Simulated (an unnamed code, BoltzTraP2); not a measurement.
# Carriers in NiO2, part 4 of 4

How do electrons and holes move in NiO2? Find the band edges, their curvature and the transport coefficients against doping.

unnamed code; DFT PBEsol, scalar-relativistic, plane waves, PAW.

So far. Step 8 (Curvature at the band edges): The refined gap is 1.018 eV, 34 meV under the value on the ground-state mesh, which misses an extremum. Step 9 (Transport from the interpolated bands): The thermal density-of-states mass of electrons, 4.2 mₑ, agrees with 3.9 mₑ from the curvature and the valley count.

### 10. The same bands in BoltzTraP2

BoltzTraP2 reads the same dense bands, as an independent check.

This step: DFT PBEsol, scalar-relativistic, plane waves, PAW; rigid bands, constant relaxation time (BoltzTraP2 26.3.1).

Run with:

```console
$ btp2 -vv -n 2 interpolate -m 5 -e -0.1 -E 0.1 boltztrap.boltztrap
$ btp2 -vv -n 2 integrate interpolation.bt2 300:1000:300
```

Numbers of over 12 decimals in the logs are rounded to 6 here.

Output:

```text
[... loader messages cut ...]
INFO    │ successfully loaded a VASP calculation
INFO    │ Fermi energy: 0.254888
INFO    │ Number of independent second-order linear response tensors: 2
INFO    │ Nvalence (before BANDANA) = 30.0
INFO    │ BANDANA output
INFO    │ 9 0.076619 0.157093 True
INFO    │ 10 0.092075 0.157093 True
INFO    │ 11 0.126420 0.195028 True
INFO    │ 12 0.169038 0.207491 True
INFO    │ 13 0.174634 0.220096 True
INFO    │ 14 0.196999 0.236112 True
INFO    │ 15 0.273664 0.321866 True
INFO    │ 16 0.289444 0.321866 True
INFO    │ Nvalence (after BANDANA chops off low and high lying bands) = 12.0
INFO    │ there are 330 irreducible k points in the input
INFO    │ 1650 irreducible k points have been requested
INFO    │ 12 unique rotations
INFO    │ 19800 total k points in the sphere
INFO    │ 1756 irreducible k points have been generated
INFO    │ the interpolation took 0.228 s
INFO    │ about to save the results to <dir>
INFO    │ saving the results took 0.0617 s
INFO    │ successfully loaded a BT2 calculation
INFO    │ Fermi energy: 0.254888
INFO    │ sucessfully loaded interpolation.bt2
INFO    │ rebuilding the bands took 0.411 s
INFO    │ computing the DOS took 0.188 s
INFO    │ smoothing the DOS took 0.000691 s
INFO    │ Temperatures: [300. 600. 900.]
INFO    │ Fermi level from DFT: 0.254888
INFO    │ Refined Fermi level: 0.254991
INFO    │ Intrinsic chemical potential for each T: [0.25499106 0.25499106 0.25499106]
INFO    │ Chemical potentials: [0.1025132  0.10298747 0.10346174 0.10393601 0.10441028 0.10488455
INFO    │  ...
INFO    │ computing the FD moments took 0.115 s
INFO    │ trace output file: interpolation.trace
INFO    │ conductivity/seebeck output file: interpolation.condtens
INFO    │ Hall coefficient output file: interpolation.halltens
INFO    │ JSON output file: interpolation.btj
```

Elapsed: 4.4 s, on 2 threads of Intel Xeon 6975P-C (Granite Rapids), shared host; peak memory 0.44 GiB; 4.9 s of CPU time.

Resolved: 1.6 or more steps of the interpolation mesh to the thermal or Fermi wavevector, and some 400 points in the thermal shell; interpolated between the rows of .condtens and .halltens to the stated doping; y agrees with x. Transport, by row:

```csv
T (K),"doping (cm^-3, + holes)",mu - E_VBM (eV),S x (uV/K),S z (uV/K),sigma/tau x (1/(Ω m s)),sigma/tau z (1/(Ω m s)),kappa_e/tau x (W/(m K s)),kappa_e/tau z (W/(m K s)),"R_H xyz, B along z (cm³/C)",resolved by the mesh
300,-1.00e21,1.094,-115.6,-109.2,2.76e19,1.14e19,1.73e14,6.67e13,-0.00498,no
300,-3.00e20,1.04,-199,-192.1,8.89e18,3.77e18,4.96e13,2.03e13,-0.0165,no
300,-1.00e20,1.004,-288.3,-279.5,2.99e18,1.29e18,1.61e13,6.77e12,-0.0502,no
300,-3.00e19,0.97,-390.1,-380.4,8.95e17,3.92e17,4.78e12,2.03e12,-0.169,no
300,-1.00e19,0.9407,-484.2,-474.2,2.98e17,1.31e17,1.59e12,6.78e11,-0.509,no
300,-1.00e18,0.8808,-682.3,-672.1,2.98e16,1.31e16,1.58e11,6.77e10,-5.1,no
300,1.00e18,0.1788,763.3,764.6,7.90e15,5.84e15,3.47e10,2.47e10,1.92,yes
300,1.00e19,0.1191,565,566.2,7.91e16,5.85e16,3.50e11,2.48e11,0.193,yes
300,3.00e19,0.0904,470.4,471.5,2.37e17,1.75e17,1.05e12,7.46e11,0.0646,yes
300,1.00e20,0.0583,366.6,367.7,7.91e17,5.85e17,3.55e12,2.51e12,0.0198,yes
300,3.00e20,0.0272,272,272.9,2.37e18,1.76e18,1.09e13,7.68e12,0.00699,yes
300,1.00e21,-0.0143,169.3,169.7,7.85e18,5.85e18,3.95e13,2.74e13,0.00255,yes
600,-1.00e21,1.058,-195,-178.3,2.40e19,9.26e18,2.61e14,8.34e13,-0.0049,yes
600,-3.00e20,0.9821,-289.4,-274,7.57e18,3.00e18,7.94e13,2.62e13,-0.0166,yes
600,-1.00e20,0.921,-381.3,-366.2,2.56e18,1.02e18,2.65e13,8.84e12,-0.0499,yes
600,-3.00e19,0.8572,-484.1,-469,7.72e17,3.09e17,7.95e12,2.66e12,-0.166,yes
600,-1.00e19,0.7999,-578.4,-563.4,2.58e17,1.03e17,2.66e12,8.93e11,-0.5,yes
600,-1.00e18,0.6809,-774,-757.1,2.59e16,1.04e16,3.40e11,1.42e11,-4.97,yes
600,1.00e18,0.3932,803.2,796,7.89e15,5.52e15,3.24e11,1.34e11,3.15,yes
600,1.00e19,0.2743,631.4,612.9,7.76e16,5.46e16,7.86e11,3.56e11,0.347,yes
600,3.00e19,0.2172,537,518.3,2.33e17,1.64e17,2.31e12,1.05e12,0.116,yes
600,1.00e20,0.1541,433.4,414.4,7.76e17,5.45e17,7.72e12,3.49e12,0.0351,yes
600,3.00e20,0.0946,339.1,319.2,2.33e18,1.63e18,2.35e13,1.05e13,0.012,yes
600,1.00e21,0.023,236.9,213.9,7.73e18,5.34e18,8.17e13,3.58e13,0.00386,yes
900,-1.00e21,1.001,-246.6,-221.3,2.01e19,7.13e18,2.78e14,7.28e13,-0.00479,yes
900,-3.00e20,0.8983,-345.4,-321.3,6.27e18,2.28e18,8.62e13,2.32e13,-0.0163,yes
900,-1.00e20,0.8103,-438.1,-414,2.12e18,7.74e17,3.03e13,8.57e12,-0.0491,yes
900,-3.00e19,0.7167,-535.5,-508.5,6.45e17,2.37e17,1.37e13,5.10e12,-0.161,yes
900,-1.00e19,0.6368,-587,-539.3,2.37e17,8.86e16,1.65e13,8.18e12,-0.425,yes
900,-1.00e18,0.5523,-416.3,-269,9.74e16,4.05e16,3.37e13,1.64e13,-0.791,no
900,1.00e18,0.5235,-229.1,-51.2,8.22e16,3.71e16,3.96e13,1.78e13,-0.696,no
900,1.00e19,0.439,401.6,462.7,1.02e17,5.80e16,3.25e13,1.17e13,0.0736,yes
900,3.00e19,0.3591,541.5,517,2.41e17,1.46e17,1.70e13,5.66e12,0.117,yes
900,1.00e20,0.2656,475.9,435.6,7.77e17,4.73e17,1.67e13,5.31e12,0.0408,yes
900,3.00e20,0.1781,385.1,342.5,2.32e18,1.41e18,3.95e13,1.23e13,0.0139,yes
900,1.00e21,0.0761,283.3,237.6,7.74e18,4.57e18,1.31e14,4.01e13,0.0043,yes
```

Where its mesh resolves the carriers it lies within 2 µV/K of the own sums, in the mean over directions.

### 11. Results

| Item | Value |
| --- | --- |
| gap | 1.018 eV, indirect |
| valence-band maximum | k = (0, 0.12, -0.48) |
| conduction-band minimum | k = (0, 0.27, -0.31) |
| electron masses (mₑ) | 0.584, 1.49, 1.85 |
| electron valleys | 6 |
| hole valleys | 6 |
| hole masses along [100], from the top branch down (mₑ) |  |
| hole masses along [001], from the top branch down (mₑ) | 4.88 |
| Seebeck coefficient at 300 K, n-type 1e19 cm⁻³ (x, y, z) | -479, -479, -473 µV/K |
| Seebeck coefficient at 300 K, p-type 1e19 cm⁻³ (x, y, z) | 563, 563, 566 µV/K |

**Reading.** NiO2 has an indirect gap of 1.02 eV at this level, from k = (0, 0.12, -0.48) to k = (0, 0.27, -0.31), with conductivity masses of 1.0 mₑ (from the curvature) for electrons and 3.9 mₑ (thermal average) for holes. The conduction valley is strongly anisotropic: its heaviest mass is 3.2 times its lightest. At 1e20 cm⁻³ and 300 K the power factor over τ is larger for electrons, by a factor of 2.0; equal relaxation times are assumed, which favours heavy bands. At low doping and high temperature, carriers excited across this gap cut the Seebeck coefficient and raise the Lorenz number. BoltzTraP2 and the finer own interpolation differ by 0 µV/K in the median over 28 shared points, 1 at most. Between 1e17 and 1e18 cm⁻³ the Seebeck coefficient of holes falls by 198 µV/K, the (k/e) ln 10 = 198 µV/K a decade of a non-degenerate gas. At 300 K and 1e18 cm⁻³ the holes give a Lorenz number of 1.46e-8 V²/K², against 1.86e-8 for one parabolic band: bands that are flat along one direction or narrow against kT pull it down (1.49e-8 in two dimensions). Semilocal functionals usually give gaps that are too small, and light masses that are too light along with them. The run has no spin, although the cell holds d or f elements that can carry moments. Heavy hole masses rest on level differences of a few meV, which the changing plane-wave count disturbs at this cutoff; they can be off by a quarter.

[Launcher and loader lines and one remark on files are left out of these logs.]

[Logs are printed without paths, hosts, clocks, repeated set-up lines and the standing remarks that a program may print on its own settings, such as how far it seeks lower states.]

[Hosts, paths, dates, database ids (printed as entryN), source tags and the programs' standing remarks are cut or masked in the printed files.]
